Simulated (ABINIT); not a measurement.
# KIO3 (R3): a self-consistent loop beyond G0W0, cycle by cycle, part 3 of 3

Wanted: G0W0 and self-consistent gaps of KIO3 (R3), with the cost of the cycles.

ABINIT 10.8.3; PBEsol and many-body steps on it, plane waves. Known limits of the many-body steps: not at the basis limit; no spin-orbit coupling; coarse k mesh.

So far. Step 11 (evGW, cycle 1): Against G0W0 in ABINIT (2×2×2 mesh, 78 bands, screening to 106.1 eV, Godby-Needs plasmon pole), the gap moves by +0.574 eV. Step 14 (evGW, cycle 2): Against the cycle before, the gap moves by +0.044 eV.

**15. Screening, 2×2×2 mesh, 78 bands, screening to 106.1 eV**

This step: RPA screening on PBEsol, plane waves, norm-conserving pseudopotentials.

Input file run.abi:

```
acell 3*1.0 Angstrom
rprim 
  3.155098949409 1.821597227778 2.678999402088
  -3.155098949409 1.821597227778 2.678999402088
  0.000000000000 -3.643194455506 2.678999402123
ntypat 3
znucl 19 53 8
natom 5
typat 1 2 3 3 3
xred 
  0.505789000000 0.505789000000 0.505789000000
  0.004742000000 0.004742000000 0.004742000000
  0.599984000000 0.035378000000 0.057337000000
  0.035378000000 0.057337000000 0.599984000000
  0.057337000000 0.599984000000 0.035378000000
pp_dirpath "pseudos"
pseudos "K.upf, I.upf, O.upf"
ecut 36
ngkpt 2 2 2
nshiftk 1
shiftk 0 0 0
kptopt 1
chksymbreak 0
istwfk *1
occopt 1
irdwfk 1
optdriver 3
nband 78
ecuteps 3.9
inclvkb 2
awtr 1
symchi 1
gwcalctyp 10
mbpt_sciss 2.413 eV
nqptdm 1
qptdm 
  0 0 0
indata_prefix "in"
outdata_prefix "out"
tmpdata_prefix "tmp"
```

Command:

```sh
$ OMP_NUM_THREADS=1 mpirun -n 4 abinit run.abi > log
```

Numbers of over 12 decimals in the logs are rounded to 6 here.

Log:

```text
.Version 10.8.3 of ABINIT. v10.8.2 released Aug 2026.

 Symmetries : space group R3 (#146); Bravais hR (rhombohedral)
[... echo of the input left out ...]
== DATASET  1 ==================================================================
-   mpi_nproc: 4, omp_nthreads: 1 (-1 if OMP is not activated)

--- !DatasetInfo
iteration_state: {dtset: 1, }
dimensions: {natom: 5, nkpt: 4, mband: 78, nsppol: 1, nspinor: 1, nspden: 1, mpw: 6433, }
cutoff_energies: {ecut:  36.0, pawecutdg:  -1.0, }
[...]
[... chi0 elements left out ...]
 For q-point:  0.000010 0.000020 0.000030
  dielectric constant =   3.4000
  dielectric constant without local fields =   3.8791

  Average fulfillment of the sum rule on Im[epsilon] for q-point    1 :     54.16  [%]
[... wings left out ...]
== END DATASET(S) ==============================================================
================================================================================

 -outvars: echo values of variables after computation  --------
           etotal      0.0000000000E+00
            nband          78
             nkpt           4
          spgroup         146
 [... the other variables as echoed above ...]

 Calculation completed.
```

Wall time 8.1 s (4 MPI ranks of Arm Neoverse V1, shared host); peak memory 0.67 GiB.

This step gave:

- ε∞ with local fields, on this mesh, along the program's q direction: 3.4
- the same without local fields: 3.879
- plasma frequency: 22.53 eV
- plane waves in the screening matrix: 251

This screening uses the functional's bands under a rigid shift, the mean opening of the cycle before.

**16. Screening, 2×2×2 mesh, 78 bands, screening to 106.1 eV**

This step: RPA screening on PBEsol from quasiparticle energies, plane waves, norm-conserving pseudopotentials.

run.abi: that of step 15 with these lines changed.

```diff
@@ -32,7 +32,9 @@
 symchi 1
+irdqps 1
 gwcalctyp 10
-mbpt_sciss 2.413 eV
-nqptdm 1
+nqptdm 3
 qptdm 
-  0 0 0
+  0.5000000000 0.0000000000 0.0000000000
+  0.5000000000 0.5000000000 0.0000000000
+  0.5000000000 0.5000000000 0.5000000000
 indata_prefix "in"
```

Input file mrgscr.stdin:

```
2
merged
q0_SCR
out_SCR
1
```

Command:

```sh
$ OMP_NUM_THREADS=1 mpirun -n 4 abinit run.abi > log; mrgscr < mrgscr.stdin
```

Log:

```text
.Version 10.8.3 of ABINIT. v10.8.2 released Aug 2026.

 Symmetries : space group R3 (#146); Bravais hR (rhombohedral)
[... echo of the input left out ...]
== DATASET  1 ==================================================================
-   mpi_nproc: 4, omp_nthreads: 1 (-1 if OMP is not activated)

--- !DatasetInfo
iteration_state: {dtset: 1, }
dimensions: {natom: 5, nkpt: 4, mband: 78, nsppol: 1, nspinor: 1, nspden: 1, mpw: 6433, }
cutoff_energies: {ecut:  36.0, pawecutdg:  -1.0, }
[...]
q-point number  1        q = ( 0.500000, 0.000000, 0.000000) [r.l.u.]
--------------------------------------------------------------------------------
[... chi0 elements left out ...]
  Average fulfillment of the sum rule on Im[epsilon] for q-point    2 :     61.86  [%]

--------------------------------------------------------------------------------
  q-point number  2        q = ( 0.500000, 0.500000, 0.000000) [r.l.u.]
--------------------------------------------------------------------------------
[... chi0 elements left out ...]
  Average fulfillment of the sum rule on Im[epsilon] for q-point    3 :     59.08  [%]

 [... 1 further q-points ...]
```

The job ended after 5.8 s (4 MPI ranks; peak memory 0.47 GiB).

Numbers from this step:

```
plasma frequency                    : 22.53 eV
plane waves in the screening matrix : 251
```

This screening reads the quasiparticle levels of the cycle before.

**17. evGW, cycle 3**

This step: evGW on PBEsol, plane waves, norm-conserving pseudopotentials.

run.abi: that of step 16 with these lines changed.

```diff
@@ -26,12 +26,10 @@
 irdwfk 1
-optdriver 3
+optdriver 4
 nband 78
-ecuteps 3.9
-inclvkb 2
-awtr 1
-symchi 1
-irdqps 1
 gwcalctyp 10
-nqptdm 3
-qptdm 
+ecutsigx 36
+symsigma 1
+nkptgw 4
+kptgw 
+  0.0000000000 0.0000000000 0.0000000000
   0.5000000000 0.0000000000 0.0000000000
@@ -39,2 +37,11 @@
   0.5000000000 0.5000000000 0.5000000000
+bdgw 
+  9 21
+  9 21
+  9 21
+  9 21
+ecuteps 3.9
+irdscr 1
+ppmodel 1
+irdqps 1
 indata_prefix "in"
```

Command:

```sh
$ OMP_NUM_THREADS=1 mpirun -n 4 abinit run.abi > log
```

Log:

```text
.Version 10.8.3 of ABINIT. v10.8.2 released Aug 2026.

 Symmetries : space group R3 (#146); Bravais hR (rhombohedral)
[... echo of the input left out ...]
== DATASET  1 ==================================================================
-   mpi_nproc: 4, omp_nthreads: 1 (-1 if OMP is not activated)

--- !DatasetInfo
iteration_state: {dtset: 1, }
dimensions: {natom: 5, nkpt: 4, mband: 78, nsppol: 1, nspinor: 1, nspden: 1, mpw: 6433, }
cutoff_energies: {ecut:  36.0, pawecutdg:  -1.0, }
[...]
.  kptgw no:  2; Maximum DeltaE = (  -0.004   0.000) for band index:  1
.  kptgw no:  3; Maximum DeltaE = (  -0.005   0.000) for band index:  1
.  kptgw no:  4; Maximum DeltaE = (  -0.003  -0.000) for band index:  4

== END DATASET(S) ==============================================================
================================================================================

 -outvars: echo values of variables after computation  --------
           etotal      0.0000000000E+00
            nband          78
             nkpt           4
          spgroup         146
 [... the other variables as echoed above ...]

 Calculation completed.
```

Elapsed: 26 s, on 4 MPI ranks; peak memory 0.91 GiB; 1.7 min of CPU time.

This step gave:

```
quasiparticle gap on the mesh                         : 4.819 eV
gap of the density functional on the mesh             : 2.457 eV
k of the valence top                                  : 0.5, 0.5, 0.5
k of the conduction bottom                            : 0.5, 0.5, 0.5
least direct quasiparticle gap on the computed points : 4.819 eV
```

Against the cycle before, the gap moves by +0.006 eV.

**18. Side by side**

Times are wall times on 4 MPI ranks of Arm Neoverse V1, shared host, good to a factor of about two. A run's time includes the screening step that it read.

| run | mesh | bands | screening cutoff (eV) | DFT gap (eV) | gap on the mesh (eV) | direct (eV) | ε∞ used | time |
| --- | --- | --- | --- | --- | --- | --- | --- | --- |
| G0W0 | 2×2×2 | 78 | 106.1 | 2.457 | 4.195 | 4.195 | 4.29 | 17 s |
| evGW0, cycle 1 | 2×2×2 | 78 | 106.1 | 2.457 | 4.612 | 4.612 | 4.29 | 37 s |
| evGW0, cycle 2 | 2×2×2 | 78 | 106.1 | 2.457 | 4.379 | 4.379 | 4.29 | 37 s |
| evGW0, cycle 3 | 2×2×2 | 78 | 106.1 | 2.457 | 4.403 | 4.403 | 4.29 | 38 s |
| evGW0, cycle 4 | 2×2×2 | 78 | 106.1 | 2.457 | 4.401 | 4.401 | 4.29 | 37 s |
| evGW, cycle 1 | 2×2×2 | 78 | 106.1 | 2.457 | 4.769 | 4.769 | 3.53 | 40 s |
| evGW, cycle 2 | 2×2×2 | 78 | 106.1 | 2.457 | 4.813 | 4.813 | 3.41 | 40 s |
| evGW, cycle 3 | 2×2×2 | 78 | 106.1 | 2.457 | 4.819 | 4.819 | 3.40 | 40 s |

**19. What came out**

| Property | Result |
| --- | --- |
| G0W0 | 4.195 eV |
| evGW0, cycle 1 | 4.612 eV |
| evGW0, cycle 2 | 4.379 eV |
| evGW0, cycle 3 | 4.403 eV |
| evGW0, cycle 4 | 4.401 eV |
| evGW, cycle 1 | 4.769 eV |
| evGW, cycle 2 | 4.813 eV |
| evGW, cycle 3 | 4.819 eV |
| known limits | not at the basis limit; no spin-orbit coupling; coarse k mesh |

**Reading.** Only the bands that the input lists are updated; the others, empty or deep, keep the functional's energies or take a rigid shift. The evGW loop starts from the last levels of evGW0, so its cycles and time come on top of those. evGW0 ends at 4.40 eV, +0.21 eV from G0W0, after 4 cycles that took 1.8 min beside the first screening; the last moved the gap by 0.002 eV. evGW ends at 4.82 eV, +0.62 eV from G0W0, after 3 cycles that took 2 min beside the first screening; the last moved the gap by 0.006 eV. The first cycle of evGW0 takes the full correction, without the factor Z, so it overshoots the one-shot value. Bands and cutoff are finite, so the gap is not at the basis limit. The miss can reach some tenths of an eV and take either sign; the mesh is an error of its own. The 2×2×2 mesh is coarse for this cell, which bears on the long-range parts of exchange and screening. In the updated screening the q = 0 part is built from Kohn-Sham bands under a rigid shift, the other q from the quasiparticle levels. The many-body steps are scalar-relativistic: spin-orbit coupling is not in them.

[Paths, hosts, dates, memory and timing lines, banners, echoed tables and standing remarks are left out of the program output.]

[Logs are printed without paths, hosts, clocks, repeated set-up lines and the standing remarks that a program may print on its own settings, such as how far it seeks lower states.]

[Runs of the session that timed out or met a known fault of the program may be left out.]

[Hosts, paths, dates, database ids (printed as entryN), source tags and the programs' standing remarks are cut or masked in the printed files.]

[G0W0 gaps are taken among the corrected bands and points alone; a level outside them can change the order at an edge.]

[Where the unnamed code stands beside ABINIT at settings called matched, ABINIT's density can come from a denser mesh and the files from another edition; pairs whose starting gaps differed by over 0.03 eV were left out, so agreement reads better than it is.]
